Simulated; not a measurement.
**NiGe: convergence and level of theory in optics**

How far do the settings move the optical read-outs of NiGe?

Calculated with an electronic-structure code; DFT, PBE, plane-wave PAW, default files, scalar-relativistic, independent-particle optical response without local fields.

**1. The structure**

The structure is orthorhombic, space group Pnma (No. 62). The conventional cell has a = 5.381 Å, b = 3.428 Å, c = 5.811 Å, α = 90.00°, β = 90.00°, γ = 90.00°. Nearest to Ge lie 6 Ni at 2.33 to 2.49 Å. Nearest to Ni lie 6 Ge at 2.33 to 2.49 Å. Farther neighbours are not listed.

**2. Spectrum**

With the density converged, the vertical transitions are summed over the zone.

The input, input.yaml:

```yaml
crystal:
  lattice:
    - [5.381, 0.0, 0.0]
    - [0.0, 3.428, 0.0]
    - [0.0, 0.0, 5.811]
  atoms:
    - { symbol: Ge, position: [0.312, 0.75, 0.917] }
    - { symbol: Ge, position: [0.688, 0.25, 0.083] }
    - { symbol: Ge, position: [0.188, 0.25, 0.417] }
    - { symbol: Ge, position: [0.812, 0.75, 0.583] }
    - { symbol: Ni, position: [0.495, 0.75, 0.31] }
    - { symbol: Ni, position: [0.505, 0.25, 0.69] }
    - { symbol: Ni, position: [0.005, 0.25, 0.81] }
    - { symbol: Ni, position: [0.995, 0.75, 0.19] }
kpoints:
  mp_grid: { grid: [4, 7, 4] }
scf:
  occupations: { method: fermi_dirac, width: 0.05 }
hamiltonian:
  xc: pbe
  pseudopotentials: { kind: paw }
output:
  optics:
    e_range: [0, 14]
    de: 0.05
    sigma: 0.15
    drude_damping: 0.03
    nscf_kmesh: { grid: [4, 6, 4] }
    bands: { spectra_wanted_up_to: 14 }
```

The run is started by

```console
> dft run input.yaml --threads 4 --pin off --max-ram 8192MiB --backend cpu --events-out ev --progress --plain --runs-dir out
```

Numbers of over 12 decimals in the logs are rounded to 6 here.

Output:

```text
[...]
Crystal: 8 atoms, lattice volume = 107.190 Å³
Basis set: ecut = 420 eV, 2113 PW (Γ)
Bands: 77, of which v1, the nominal top of the filled ones, is band 64 counted from 1 (63 counted from 0)
[...]
Space group: Pnma (ITA 62), of the structure as read, at distance tolerance 4.8e-5 Å
k-points: 36 of 112
[...]
SCF 1 converged in 11 iterations: F = -40541.246320 eV  dr2 = 1.50e-12
[...]
SCF converged after 11 iterations
Free energy (F): -40541.246320 eV
[...]
Fermi energy:    15.487021 eV
[...]
(head of the table of spectra)
# intraband_term = drude
# n_periodic_directions = 3
# eps1_interband_at_0(xx yy zz xy xz yz) = 94.077609 112.322244 102.765221 0.000000 0.000000 0.000000
# eps1_interband_at_0_completed(xx yy zz) = 94.233947 112.478634 102.921714
# k_sum = mesh_cells
# eps2_relative_error = 0.0008
# drude_weight_relative_error = 0.0084
# eps1_interband_at_0_relative_error = 0.0040
# f_sum_interband_n_eff(xx yy zz) = 37.182493 36.842611 37.606634
# f_sum_interband_n_eff_momentum_only(xx yy zz) = 26.447615 26.285064 26.624215
# fermi_ev = 15.544278
# fermi_mp_grid = 4 6 4
# fermi_mp_shift = 0 0 0
# occupation_method = fermi_dirac
# smearing_width_ev = 5e-2
# drude_damping_ev = 3e-2
# drude_plasma_energy_squared_ev2(xx yy zz xy xz yz) = 26.400678 28.561477 19.963058 0.000000 0.000000 0.000000
# drude_plasma_energy_ev(xx yy zz) = 5.138159 5.344294 4.468004
# f_sum_intraband_n_eff(xx yy zz) = 2.052368 2.220346 1.551912
# f_sum_n_eff(xx yy zz) = 39.234861 39.062957 39.158546 of n_electrons = 128.000000
```

Elapsed: 35 min, on 4 threads of Intel Xeon at 2.50GHz (Skylake/Cascade Lake), shared host; peak memory 2.6 GiB; 39 min of CPU time.

Read-outs, printed or worked out from the files:

| Item | Value |
| --- | --- |
| main peak of the optical conductivity above 1 eV, first axis | 4.350 eV |
| Drude plasma energy, first axis | 5.138 eV |
| bands summed | 113 |
| spectra valid up to | 24.48 eV |
| program's estimate of the k-sum error in Im epsilon | 0.08 % |
| electrons in the f-sum | 39.23 |

The Im ε by photon energy; read off at these points:

| photon energy (eV) | E ∥ x | E ∥ y | E ∥ z |
| --- | --- | --- | --- |
| 0.500 | 31.4 | 53.5 | 48.5 |
| 0.750 | 19.1 | 39.0 | 28.5 |
| 1.000 | 18.3 | 29.8 | 23.5 |
| 1.250 | 19.0 | 33.0 | 26.0 |
| 1.500 | 20.3 | 32.3 | 28.3 |
| 1.750 | 25.5 | 29.9 | 27.2 |
| 1.900 | 27.6 | 25.0 | 25.4 |
| 2.000 | 26.3 | 22.3 | 23.1 |
| 2.250 | 22.0 | 19.4 | 17.2 |
| 2.500 | 19.4 | 16.8 | 14.3 |
| 2.750 | 18.0 | 14.8 | 12.6 |
| 3.000 | 15.0 | 13.5 | 13.0 |
| 3.250 | 15.9 | 13.6 | 17.1 |
| 3.500 | 16.6 | 16.1 | 18.0 |
| 3.750 | 17.0 | 17.0 | 21.4 |
| 4.000 | 17.9 | 17.2 | 24.8 |
| 4.100 | 18.0 | 16.7 | 23.4 |
| 4.250 | 18.0 | 15.3 | 19.4 |
| 4.500 | 16.7 | 13.6 | 14.6 |
| 4.750 | 14.8 | 13.2 | 12.6 |
| 5.000 | 12.8 | 11.7 | 10.8 |
| 5.250 | 11.3 | 10.5 | 9.84 |
| 5.500 | 9.83 | 8.77 | 8.96 |
| 5.750 | 8.26 | 7.22 | 7.51 |
| 6.000 | 7.19 | 6.18 | 6.59 |
| 6.250 | 6.45 | 5.59 | 6.05 |
| 6.500 | 5.99 | 5.37 | 5.34 |
| 6.750 | 5.56 | 5.30 | 4.69 |
| 7.000 | 5.09 | 4.98 | 4.24 |
| 7.250 | 4.60 | 4.44 | 3.84 |
| 7.500 | 3.88 | 3.73 | 3.37 |
| 7.750 | 3.23 | 3.32 | 3.33 |
| 8.000 | 2.58 | 2.81 | 3.42 |
| 8.250 | 2.50 | 2.68 | 3.37 |
| 8.500 | 2.55 | 2.79 | 3.3 |
| 8.750 | 2.68 | 2.81 | 3.37 |
| 9.000 | 2.78 | 2.86 | 3.41 |
| 9.250 | 3.12 | 2.80 | 3.37 |
| 9.500 | 3.23 | 2.76 | 3.23 |
| 9.750 | 2.98 | 2.78 | 3.03 |
| 10.000 | 2.81 | 2.67 | 2.86 |
| 10.250 | 2.63 | 2.64 | 2.61 |
| 10.500 | 2.46 | 2.54 | 2.41 |
| 10.750 | 2.22 | 2.49 | 2.29 |
| 11.000 | 2.08 | 2.34 | 2.17 |
| 11.250 | 2.01 | 2.18 | 2.12 |
| 11.500 | 2.01 | 2.04 | 2.11 |
| 11.750 | 1.91 | 1.91 | 2.03 |
| 12.000 | 1.80 | 1.79 | 1.93 |
| 12.250 | 1.71 | 1.72 | 1.86 |
| 12.500 | 1.60 | 1.58 | 1.75 |
| 12.750 | 1.50 | 1.48 | 1.60 |
| 13.000 | 1.39 | 1.39 | 1.50 |
| 13.250 | 1.25 | 1.28 | 1.42 |
| 13.500 | 1.14 | 1.21 | 1.38 |
| 13.750 | 1.07 | 1.13 | 1.29 |
| 14.000 | 1.03 | 1.10 | 1.21 |

**3. Functional LDA**

The cell stays as it is, so only the potential changes with the functional.

This step: DFT, LDA, plane-wave PAW, default files, scalar-relativistic, independent-particle optical response without local fields.

Changes to input.yaml since step 2:

```diff
@@ -19,3 +19,3 @@
 hamiltonian:
-  xc: pbe
+  xc: lda
   pseudopotentials: { kind: paw }
```

Output:

```text
[...]
Crystal: 8 atoms, lattice volume = 107.190 Å³
Basis set: ecut = 420 eV, 2113 PW (Γ)
Bands: 77, of which v1, the nominal top of the filled ones, is band 64 counted from 1 (63 counted from 0)
[...]
k-points: 36 of 112
[...]
SCF 1 converged in 12 iterations: F = -39959.372710 eV  dr2 = 1.34e-12
[...]
SCF converged after 12 iterations
Free energy (F): -39959.372710 eV
[...]
Fermi energy:    15.082993 eV
[...]
(head of the table of spectra)
# intraband_term = drude
# n_periodic_directions = 3
[...]
# eps1_interband_at_0_completed(xx yy zz) = 93.038697 114.956751 104.185921
# k_sum = mesh_cells
# eps2_relative_error = 0.0008
# drude_weight_relative_error = 0.0087
# eps1_interband_at_0_relative_error = 0.0039
# f_sum_interband_n_eff(xx yy zz) = 36.899041 36.552266 37.308820
# f_sum_interband_n_eff_momentum_only(xx yy zz) = 26.332677 26.170813 26.507399
# fermi_ev = 15.138337
# fermi_mp_grid = 4 6 4
# fermi_mp_shift = 0 0 0
# occupation_method = fermi_dirac
# smearing_width_ev = 5e-2
# drude_damping_ev = 3e-2
[...]
# drude_plasma_energy_ev(xx yy zz) = 5.098618 5.337789 4.454292
# f_sum_intraband_n_eff(xx yy zz) = 2.020901 2.214944 1.542401
# f_sum_n_eff(xx yy zz) = 38.919942 38.767211 38.851221 of n_electrons = 128.000000
```

The job ended after 25 min (4 threads; peak memory 2.5 GiB; 39 min of CPU time).

Numbers from this step:

| Quantity | Value |
| --- | --- |
| main peak of the optical conductivity above 1 eV, first axis | 4.296 eV |
| Drude plasma energy, first axis | 5.099 eV |
| bands summed | 112 |
| spectra valid up to | 24.07 eV |
| electrons in the f-sum | 38.92 |

The Im ε, E ∥ x has structure finer than the step of the table below, so its rows give means over 0.5 eV, whole bins alone (the curve runs from 0.3 to 14 eV). Peaks (eV: height): base run 1.90: 27.6, 4.10: 18.0; functional LDA 1.90: 27.8.

The runs together, line E ∥ x. Table of Im ε, E ∥ x by photon energy; means over each step:

| photon energy (eV) | base run | functional LDA |
| --- | --- | --- |
| 1.0 | 18.6 | 20.1 |
| 1.5 | 21.1 | 22.0 |
| 2.0 | 25.4 | 25.6 |
| 2.5 | 19.8 | 20.2 |
| 3.0 | 15.7 | 16.2 |
| 3.5 | 16.6 | 16.9 |
| 4.0 | 17.7 | 17.7 |
| 4.5 | 16.6 | 16.2 |
| 5.0 | 12.9 | 12.6 |
| 5.5 | 9.82 | 9.64 |
| 6.0 | 7.24 | 7.08 |
| 6.5 | 5.99 | 5.86 |
| 7.0 | 5.09 | 4.98 |
| 7.5 | 3.90 | 3.76 |
| 8.0 | 2.69 | 2.62 |
| 8.5 | 2.57 | 2.52 |
| 9.0 | 2.83 | 2.75 |
| 9.5 | 3.16 | 3.12 |
| 10.0 | 2.80 | 2.77 |
| 10.5 | 2.45 | 2.42 |
| 11.0 | 2.09 | 2.07 |
| 11.5 | 1.99 | 1.97 |
| 12.0 | 1.80 | 1.80 |
| 12.5 | 1.60 | 1.60 |
| 13.0 | 1.38 | 1.38 |
| 13.5 | 1.15 | 1.15 |

The conductivity's main peak above 1 eV goes from 4.35 to 4.30 eV and the Drude plasma energy along the first axis goes from 5.14 to 5.10 eV, in 69 % of the base run's time.

**4. Functional r2SCAN**

Against step 2, at the same geometry, the functional and the cutoff change.

One rung up from the GGA: a meta-GGA.

This step: DFT, r2SCAN, plane-wave PAW, default files, scalar-relativistic, independent-particle optical response without local fields.

Changes to input.yaml since step 3:

```diff
@@ -19,3 +19,3 @@
 hamiltonian:
-  xc: lda
+  xc: r2scan
   pseudopotentials: { kind: paw }
```

Total energies of two functionals don't compare. The cutoff isn't typed and follows the default for these files.

Output:

```text
[...]
Crystal: 8 atoms, lattice volume = 107.190 Å³
Basis set: ecut = 500 eV, 2731 PW (Γ), exchange–correlation on 160×108×180 points (64 copies of the dense FFT grid, shifted against one another)
Bands: 77, of which v1, the nominal top of the filled ones, is band 64 counted from 1 (63 counted from 0)
[...]
k-points: 36 of 112
[...]
SCF 1 converged in 15 iterations: F = -40594.912469 eV  dr2 = 1.32e-12
[...]
SCF converged after 15 iterations
Free energy (F): -40594.912469 eV
[...]
Fermi energy:    15.325409 eV
[...]
(head of the table of spectra)
# intraband_term = drude
# n_periodic_directions = 3
[...]
# eps1_interband_at_0_completed(xx yy zz) = 93.135844 103.608576 96.607343
# k_sum = mesh_cells
# eps2_relative_error = 0.0010
# drude_weight_relative_error = 0.0117
# eps1_interband_at_0_relative_error = 0.0089
# f_sum_interband_n_eff(xx yy zz) = 38.731442 38.456525 39.251029
# f_sum_interband_n_eff_momentum_only(xx yy zz) = 25.185803 25.045458 25.377754
# fermi_ev = 15.388418
# fermi_mp_grid = 4 6 4
# fermi_mp_shift = 0 0 0
# occupation_method = fermi_dirac
# smearing_width_ev = 5e-2
# drude_damping_ev = 3e-2
[...]
# drude_plasma_energy_ev(xx yy zz) = 5.342418 5.456264 4.586689
# f_sum_intraband_n_eff(xx yy zz) = 2.218788 2.314360 1.635455
# f_sum_n_eff(xx yy zz) = 40.950230 40.770885 40.886484 of n_electrons = 128.000000
```

Wall time 29 min (4 threads); peak memory 3 GiB.

Numbers from this step:

* main peak of the optical conductivity above 1 eV, first axis: 4.568 eV
* Drude plasma energy, first axis: 5.342 eV
* bands summed: 113
* spectra valid up to: 25.79 eV
* program's estimate of the k-sum error in Im epsilon: 0.1 %
* electrons in the f-sum: 40.95

The Im ε, E ∥ x has structure finer than the step of the table below, so its rows give means over 0.5 eV, whole bins alone (the curve runs from 0.3 to 14 eV). Peaks (eV: height): base run 1.90: 27.6, 4.10: 18.0; functional r2SCAN 2.00: 26.1, 4.50: 17.3.

The runs together, line E ∥ x. Im ε, E ∥ x against photon energy; means over each step:

| photon energy (eV) | base run | functional r2SCAN |
| --- | --- | --- |
| 1.0 | 18.6 | 15.3 |
| 1.5 | 21.1 | 17.7 |
| 2.0 | 25.4 | 24.2 |
| 2.5 | 19.8 | 19.4 |
| 3.0 | 15.7 | 15.6 |
| 3.5 | 16.6 | 14.5 |
| 4.0 | 17.7 | 16.3 |
| 4.5 | 16.6 | 16.9 |
| 5.0 | 12.9 | 13.8 |
| 5.5 | 9.82 | 10.8 |
| 6.0 | 7.24 | 8.08 |
| 6.5 | 5.99 | 6.29 |
| 7.0 | 5.09 | 5.41 |
| 7.5 | 3.90 | 4.62 |
| 8.0 | 2.69 | 3.37 |
| 8.5 | 2.57 | 2.35 |
| 9.0 | 2.83 | 2.43 |
| 9.5 | 3.16 | 2.69 |
| 10.0 | 2.80 | 3.08 |
| 10.5 | 2.45 | 2.76 |
| 11.0 | 2.09 | 2.46 |
| 11.5 | 1.99 | 2.07 |
| 12.0 | 1.80 | 1.96 |
| 12.5 | 1.60 | 1.81 |
| 13.0 | 1.38 | 1.61 |
| 13.5 | 1.15 | 1.41 |

The conductivity's main peak above 1 eV goes from 4.35 to 4.57 eV and the Drude plasma energy along the first axis goes from 5.14 to 5.34 eV, at about the same cost.

**5. Runs side by side**

Times are for 4 threads of Intel Xeon at 2.50GHz (Skylake/Cascade Lake), shared host. The series side by side:

| no. | run | Drude plasma energy, first axis (eV) | main peak of the optical conductivity above 1 eV, first axis (eV) | time | memory (GiB) |
| --- | --- | --- | --- | --- | --- |
| 1 | spectrum | 5.138 | 4.350 | 35 min | 2.6 |
| 2 | functional LDA | 5.099 | 4.296 | 25 min | 2.5 |
| 3 | functional r2SCAN | 5.342 | 4.568 | 29 min | 3.0 |

**6. Outcome**

| Item | Value |
| --- | --- |
| main peak of the optical conductivity above 1 eV, first axis | 4.35 eV |
| Drude plasma energy, first axis | 5.14 eV |

What this shows: The Drude plasma energy along the first axis moves most in “functional r2SCAN” (+4 %). It changes by under 1 % in “functional LDA”. Along x the bare Drude plasma energy is 5.1 eV; Re ε first rises through zero at 1.07 eV, far lower, because interband transitions screen the carriers. Im ε is 19 there, so the loss peak at that energy is weak. Across the runs of step 5 the Drude plasma energy, first axis runs from 5.10 eV (functional LDA) to 5.34 eV (functional r2SCAN). In the base run ε includes the program's bounded estimate of what the bands above those summed add. The carriers' damping of 0.03 eV is typed, not computed; at 0.8 eV the carriers give 8 % of Im ε along the first axis; the rest comes from the sum over bands, which at low energy also holds close bands and the noise of the mesh. The run has no spin polarisation. A start with parallel moments lost them; other magnetic orders weren't tried. The Fermi-Dirac width of 0.05 eV acts as an electron temperature of 580 K in the carriers' term.

[Logs are printed without paths, hosts, clocks, repeated set-up lines and the standing remarks that a program may print on its own settings, such as how far it seeks lower states.]

[Hosts, paths, dates, database ids (printed as entryN), source tags and the programs' standing remarks are cut or masked in the printed files.]
